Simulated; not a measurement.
# CaO (Fm-3m): O_i (8-fold void), q = 0, part 2 of 2

How does the lattice of CaO (Fm-3m) respond to O_i (8-fold void) at charge 0, and which states lie at the filling edge? The model is a cell of 54 host atoms with 1 O put in.

Plane-wave PAW DFT, r2SCAN; relaxation and single points of a defect supercell.

So far. Step 2 (Geometry, r2SCAN): After 60 cycles the residual stands at 2.3, against 0.072 at cycle 31 and a least value of 0.0047. The cap of 60 cycles in the input ended the loop. Step 3 (Geometry): Among the atoms that came to bonding distance: O18–O55 1.44 Å (from 2.08).

## (4) Single point

Level of this step: plane-wave PAW DFT, r2SCAN; single point of a neutral defect supercell on the structure relaxed with r2SCAN; PAW set soft_1.

The relaxed structure is kept and the sampling changed to a 2×2×2 shifted mesh. This run also reports how far each state near the gap is spread.

The sampling is now a 2×2×2 shifted mesh.

q0.point/input.yaml

```yaml
crystal:
  checkpoint: "../q0.relax_smeared.run"
  host: checkpoint
basis:
  ecutwfc: 500
  xc_grid: 2
hamiltonian:
  xc: r2scan
  pseudopotentials: { kind: paw, paw: { folder: soft_1 } }
kpoints:
  mp_grid: { grid: [2, 2, 2], shift: [0.5, 0.5, 0.5] }
scf:
  occupations: { method: fermi_dirac, width: 0.01 }
  max_iter: 60
output:
  forces: true
  eigenvalues: true
  charged_corrections:
    epsilon: 3.85
    static_epsilon: 16.67
    defect_position: [0.083333, 0.75, 0.75]
  eigenstates: { localisation: true }
  populations: true
  band_densities: [{ bands: [v1, v1] }, { bands: [c1, c1] }]
  write_density: true
  write_potential: true
  volumetric_format: npy
checkpoint:
  read: "../q0.relax_smeared.run"
  write: "../q0.point.run"
  compress: false
  write_wavefunctions: false
  write_every: 100000
```

The run is started by

```console
$ dft run input.yaml --threads 4 --pin off --max-ram 15073MiB --backend cpu --events-out ev --progress --plain --runs-dir out
```

Numbers of over 12 decimals in the logs are rounded to 6 here.

Output:

```text
[...]
crystal.checkpoint: the structure is that of <dir>, a `relax` run, at its step 14: its result, under r2scan at a charge of 0 e; 55 atoms read, 0 with a starting moment; crystal.structure_sha256 for this input is
[...]
Crystal: 55 atoms, lattice volume = 744.345 Å³
Basis set: ecut = 500 eV, 18883 PW (Γ), exchange–correlation on 150×150×150 points (8 copies of the dense FFT grid, shifted against one another)
Bands: 274, of which v1, the nominal top of the filled ones, is band 219 counted from 1 (218 counted from 0)
Symmetry: 1 space group operations
[...]
k-points: 4 of 8 (time reversal used)
[...]
Stability of the state it starts from, as read at its close in the unpolarized treatment: not read negative (Ritz values of 1 − χ₀K, real part plus size of imaginary part, from 0.98 to 1.4, by its mixing steps under no symmetry)
[...]
SCF iter   6: F=-65205.200844 eV  HF=-65205.200844 eV  |F-HF|=1.18e-8  |Δ(HF+E_count)|=   5.72e-8  Δρ=1.94e-6  dr2=2.20e-8  dr2_τ=3.57e-9  ethr=2.28e-11  ⟨swp⟩=20.5  Hψ=8443  notcnv=0
SCF 1 converged in 6 iterations: F = -65205.200844 eV  dr2 = 2.20e-8
[...]
SCF converged after 6 iterations
Free energy (F): -65205.200844 eV
[...]
Internal energy: -65205.200844 eV  (E = F + TS)
E sigma→0 (E₀):  -65205.200844 eV
Fermi energy:    9.835693 eV
[...]
--- Forces (eV/Å), atoms counted from 1 ---
  atom   1  Ca    -0.02121067     0.00479692    -0.00433979
  atom   2  O      0.00112586     0.00034376     0.00213914
  [... 2 atoms left out ...]
  atom   5  Ca    -0.00403611     0.02051253     0.00492797
  [... 6 atoms left out ...]
  atom  12  O     -0.00312136    -0.00095351    -0.00214252
  atom  13  Ca    -0.00376621    -0.00409180     0.01282703
  [... 2 atoms left out ...]
  atom  16  O     -0.00143362    -0.00167098     0.00388671
  atom  17  Ca    -0.00200654    -0.00240109    -0.00140848
  atom  18  O      0.01137339     0.01186238     0.02727272
  [... 4 atoms left out ...]
  atom  23  Ca     0.00369353     0.00330530    -0.01279912
  [... 11 atoms left out ...]
  atom  35  Ca     0.02142198    -0.00513431     0.00500692
  [... 18 atoms left out ...]
  atom  54  O     -0.00069316    -0.00356781    -0.00179114
  atom  55  O     -0.01137894    -0.01069998    -0.02683407
  max |Σ_I F_I| component: 1.93e-2 eV/Å
--- Band table (eV) ---
[...]
[... further k-points left out ...]
--- Löwdin populations: 55 sites ---
  site symbol       q [e]
     0     Ca      8.3221
     1      O      7.3673
  [... 2 atoms left out ...]
     4     Ca      8.3221
  [... 6 atoms left out ...]
    11      O      7.3665
    12     Ca      8.3217
  [... 2 atoms left out ...]
    15      O      7.3605
    16     Ca      8.3369
    17      O      6.7424
  [... 4 atoms left out ...]
    22     Ca      8.3217
  [... 11 atoms left out ...]
    34     Ca      8.3221
  [... 18 atoms left out ...]
    53      O      7.3665
    54      O      6.7424
  spilling = 0.018200 (of n_electrons = 438.000000)
--- Band densities, each state counted as filled ---
  window                                       electrons  max residual (eV)  cut levels
  bands: [v1, v1]                               2.000000             2.4e-9           0
  bands: [c1, c1]                               2.000000             1.4e-4           0
```

Elapsed: 1.8 min, on 4 threads of Arm Neoverse V1, shared host; peak memory 4.7 GiB.

Under r2SCAN at a 2×2×2 shifted mesh the largest force component on this structure is 0.03 eV/Å.

From eigenstates.tsv, first k-point; energies on the run's zero. The participation number counts the atoms that a state is spread over, of 55; bands count from 0.

```
spin  band  energy (eV)  occupation  participation  largest share on  share
both   213        7.163        2.00           22.1               O24   0.06
both   214        7.290        2.00           25.3               O14   0.07
both   215        7.409        2.00           25.9               O46   0.05
both   216        7.415        2.00           16.2               O18   0.15
both   217        7.436        2.00           22.3               O18   0.10
both   218        7.628        2.00            4.9               O18   0.31
both   219       12.192        0.00           45.8              Ca43   0.03
both   220       12.252        0.00           46.9              Ca15   0.03
both   221       12.388        0.00           43.6              Ca43   0.04
both   222       12.658        0.00           45.1              Ca13   0.03
both   223       12.692        0.00           43.4               O18   0.04
```

Under r2SCAN at the first k-point of a 2×2×2 shifted mesh, the highest filled state is spread over 5 of 55 atoms, and the lowest empty one, 4.56 eV above it, is spread over 46 of 55 atoms.

Löwdin populations of the atoms near the centre, and their excess over far atoms of the same element, which can also hold differences between inequivalent host sites (the log counts sites from 0):

| atom | distance from the centre (Å) | electrons | excess |
| --- | --- | --- | --- |
| O55 | 1.52 | 6.742 | -0.627 |
| Ca13 | 2.01 | 8.322 | -0.012 |
| Ca17 | 2.09 | 8.337 | 0.003 |
| O54 | 2.11 | 7.366 | -0.003 |
| O12 | 2.11 | 7.366 | -0.003 |
| O16 | 2.14 | 7.361 | -0.009 |
| Ca5 | 2.21 | 8.322 | -0.012 |
| Ca35 | 2.21 | 8.322 | -0.012 |

Smooth density of the highest filled band in the ab plane at fractional z = 0.750, through the centre, with atoms of O within 0.45 Å of it.

Values in units of 1e-1 Å⁻³, 13 rows by 16 columns, each cell a mean:
```
0.1 0.7 0.4 0.0 0.0 0.0 0.0 0.0 0.0 0.0 0.0 0.0 0.0 0.0 0.0 0.0
0.1 2.2 6.5 0.7 0.0 0.0 0.0 0.0 0.0 0.0 0.0 0.0 0.0 0.0 0.0 0.0
0.0 0.1 1.8 6.7 0.9 0.0 0.0 0.0 0.0 0.0 0.0 0.0 0.0 0.0 0.0 0.0
0.0 0.0 0.1 0.8 0.6 0.1 0.0 0.0 0.0 0.0 0.0 0.0 0.0 0.0 0.0 0.0
0.0 0.0 0.0 0.0 0.0 0.0 0.0 0.0 0.0 0.0 0.0 0.0 0.0 0.0 0.0 0.0
0.0 0.0 0.0 0.0 0.0 0.0 0.0 0.0 0.0 0.0 0.0 0.0 0.0 0.0 0.0 0.0
0.0 0.0 0.0 0.0 0.0 0.0 0.0 0.0 0.0 0.0 0.0 0.0 0.0 0.0 0.0 0.0
0.0 0.0 0.0 0.0 0.0 0.0 0.0 0.0 0.0 0.0 0.0 0.0 0.0 0.0 0.0 0.0
0.0 0.0 0.0 0.0 0.0 0.0 0.0 0.0 0.0 0.0 0.0 0.0 0.0 0.0 0.0 0.0
0.0 0.0 0.0 0.0 0.0 0.0 0.0 0.0 0.0 0.0 0.0 0.0 0.0 0.0 0.0 0.0
0.0 0.0 0.0 0.0 0.0 0.0 0.0 0.0 0.0 0.0 0.0 0.0 0.0 0.0 0.0 0.0
0.0 0.0 0.0 0.0 0.0 0.0 0.0 0.0 0.0 0.0 0.0 0.0 0.0 0.0 0.0 0.0
0.0 0.0 0.0 0.0 0.0 0.0 0.0 0.0 0.0 0.0 0.0 0.0 0.0 0.0 0.0 0.0
```
Columns run along a (10.2 Å), rows up along b (10.2 Å). Atoms in or near the plane, at fractional coordinates: O at (0.17, 0.83).

Smooth density of the lowest empty band in the ab plane at fractional z = 0.750, through the centre, with atoms of O within 0.45 Å of it.

Values in units of 1e-3 Å⁻³, 13 rows by 16 columns, each cell a mean:
```
2.1 1.1 1.7 1.9 2.4 3.9 1.0 1.0 1.3 3.3 7.2 1.8 1.2 1.1 1.9 5.9
1.3 0.7 4.5 3.8 1.2 4.4 1.9 0.5 0.6 0.5 2.5 2.7 0.7 0.7 0.7 1.2
1.1 0.7 3.4 3.1 1.3 3.1 3.9 2.1 0.8 0.5 1.8 3.6 2.9 1.2 0.6 1.1
2.0 1.3 0.8 0.8 1.0 2.3 3.5 3.5 2.7 1.6 2.1 3.8 4.4 4.1 2.5 1.6
3.4 1.3 1.1 1.3 4.4 4.6 2.0 2.0 2.1 4.6 7.7 2.6 2.5 3.0 3.7 5.4
4.6 0.8 0.7 0.7 1.3 5.3 1.6 0.5 0.7 0.6 4.1 2.6 0.5 0.8 0.4 2.4
4.4 3.2 1.1 0.6 0.8 2.7 3.5 1.6 0.7 0.9 2.0 3.1 1.8 0.7 0.7 2.1
3.8 4.2 3.0 1.2 0.8 2.9 4.5 4.4 2.6 0.7 2.0 3.2 3.1 2.2 0.9 1.6
3.5 2.7 2.6 3.1 5.1 4.5 3.3 3.7 4.5 5.3 5.1 3.0 2.5 2.6 4.1 6.3
4.1 0.5 0.7 0.6 2.8 6.2 1.0 0.9 1.1 1.1 5.7 2.4 0.7 1.1 0.7 4.6
3.3 1.9 0.7 0.6 1.0 3.0 2.5 0.8 0.5 0.8 3.4 4.6 1.6 0.7 0.6 1.4
3.1 3.6 2.3 0.6 0.7 1.9 2.8 2.3 1.1 0.5 2.6 4.7 4.1 1.8 0.4 1.4
2.7 3.3 3.9 3.8 2.2 2.8 2.3 2.6 3.2 3.6 3.6 3.8 3.7 3.4 4.0 3.4
```
Columns run along a (10.2 Å), rows up along b (10.2 Å). Atoms in or near the plane, at fractional coordinates: O at (0.17, 0.83).

Electrostatic potential energy in the ab plane at fractional z = 0.750, through the centre, with atoms of O within 0.45 Å of it. With pseudopotentials it is smooth inside the atoms' cores, unlike the true potential.

Ten even steps from '_' (-15 eV) to '@' (12 eV), each cell a mean:
```
++##@@@@@@%%**::____::##@@@@@@%%**::____++%%@@@@@@%%++--::
**##%%%%##%%%%**::__::**%%@@@@@@%%**::..==##@@@@@@@@%%**++
%%%%##..__::**%%##++++**%%@@%%##@@%%##****%%@@%%**##@@@@%%
@@@@%%::____..##%%%%%%%%@@@@%%**##@@@@%%%%%%@@@@##**%%@@@@
@@@@@@##..____++@@@@@@@@@@@@@@@@%%@@@@@@@@@@@@@@@@%%@@@@@@
@@@@@@@@%%++==##@@@@@@@@@@@@@@@@@@@@@@@@@@@@@@@@@@@@%%@@@@
%%@@@@@@@@@@%%%%%%%%@@@@@@@@@@%%##****%%%%@@@@@@@@%%****##
++##@@@@@@@@%%**++**##%%@@@@@@%%**::..==##%%@@@@@@##==::::
..++%%@@@@@@%%**--::++##@@@@@@@@##::____==%%@@@@@@%%**..__
::++%%@@@@@@@@%%++----**%%@@@@@@%%**--..==##@@@@@@@@%%++::
**##%%@@%%##%%@@%%**++**%%@@%%##@@@@##****##@@@@##%%@@%%##
%%%%@@@@@@****@@@@%%%%%%%%@@%%**##@@@@%%%%%%@@@@##**%%@@@@
@@@@@@@@@@@@%%@@@@@@@@@@@@@@@@@@%%@@@@@@@@@@@@@@@@%%@@@@@@
@@@@@@@@@@@@@@@@@@@@@@@@@@@@@@@@%%%%@@@@@@@@@@@@@@@@%%@@@@
%%@@@@@@@@%%##****##%%@@@@@@@@%%##****%%%%@@@@@@%%##****##
++%%@@@@@@%%**--..--**%%@@@@@@%%++::..==##%%@@@@@@##==..::
..**%%@@@@@@##==____--##@@@@@@@@**::____==%%@@@@@@%%++..__
::++%%@@@@@@@@##--..::**%%@@@@@@%%**--..==##@@@@@@@@%%++::
**##%%@@%%##%%@@##**++##%%@@####@@@@##****##@@@@##%%@@%%##
%%%%@@@@@@####@@@@%%%%%%@@@@%%**##@@@@%%%%%%@@@@##**%%@@@@
@@@@@@@@@@@@@@@@@@@@@@@@@@@@@@@@%%@@@@@@@@@@@@@@@@%%@@@@@@
@@@@@@@@@@@@@@%%@@@@@@@@@@@@@@@@%%@@@@@@@@@@@@@@@@%%%%@@@@
%%@@@@@@@@%%##****##%%@@@@@@@@%%##****%%@@@@@@@@%%##****##
##%%@@@@@@%%++::..--**%%@@@@@@##++::..==##@@@@@@%%**==--==
```
Columns run along a (10.2 Å; values clipped at the 3rd and 97th percentile), rows up along b (10.2 Å). Atoms in or near the plane, at fractional coordinates: O at (0.17, 0.83).

From the caveats of place-levels on the r2SCAN run of this state at a 2×2×2 shifted mesh, each cut to its opening words:

- charge 0: its displacements don't fall off away from the defect: farther atoms stand 0.041 Å off the host's places

## (5) Summary of results

```
charge                                                                 : 0
total moment                                                           : none, the run has no spin polarisation
energy gained in the first finished relaxation of this state as set up : 4.95 eV, from the start as set up
largest displacement from the places given at the start                : 1.52 Å
neighbours of O55                                                      : O 1.44, Ca 2.17, Ca 2.17, Ca 2.41, Ca 2.43, O 2.73 Å
highest filled state at the first k-point                              : spread over 5 of 55 atoms
lowest empty state at the first k-point                                : 4.56 eV above it, spread over 46 of 55 atoms
```

**Reading.** At charge 0 the cell relaxes by 4.95 eV from its start (a figure that depends in part on that start) in its first finished relaxation; after the last one (r2SCAN) atoms stand up to 1.52 Å from the places given at the start; at the first k-point the highest filled state is spread over 5 of 55 atoms and the lowest empty one lies 4.56 eV above it. place-levels (r2SCAN) holds charge 0 at 0 μB (lowest) and 2 μB (1.83 eV over the lowest), and puts (+1/0) at 0.00 eV (with band filling) and (0/−1) at 2.94 eV (no change of the lowest state) above the valence top, with a gap of 4.20 eV. The energy fell by 4.950 eV from the randomly displaced start; against the sites as typed, O55 ends farthest off, by 1.52 Å, once the mean shift is taken out. O55 ends 1.52 Å from where it was put, so the defect's name tells the start alone. Fixed occupations did not converge here, and a width of 0.01 eV did. What this leaves open: r2SCAN makes the gap too small and tends to spread out bound carriers.

[Logs are printed without paths, hosts, clocks, repeated set-up lines and the standing remarks that a program may print on its own settings, such as how far it seeks lower states.]

[Hosts, paths, dates, database ids (printed as entryN), source tags and the programs' standing remarks are cut or masked in the printed files.]

[A defect's name tells the site on which it was built; relaxed atoms can leave that site.]

[For some hosts the program warned that the k-mesh of the response run may be too coarse for force constants and the static dielectric constant; such warnings are not shown here.]
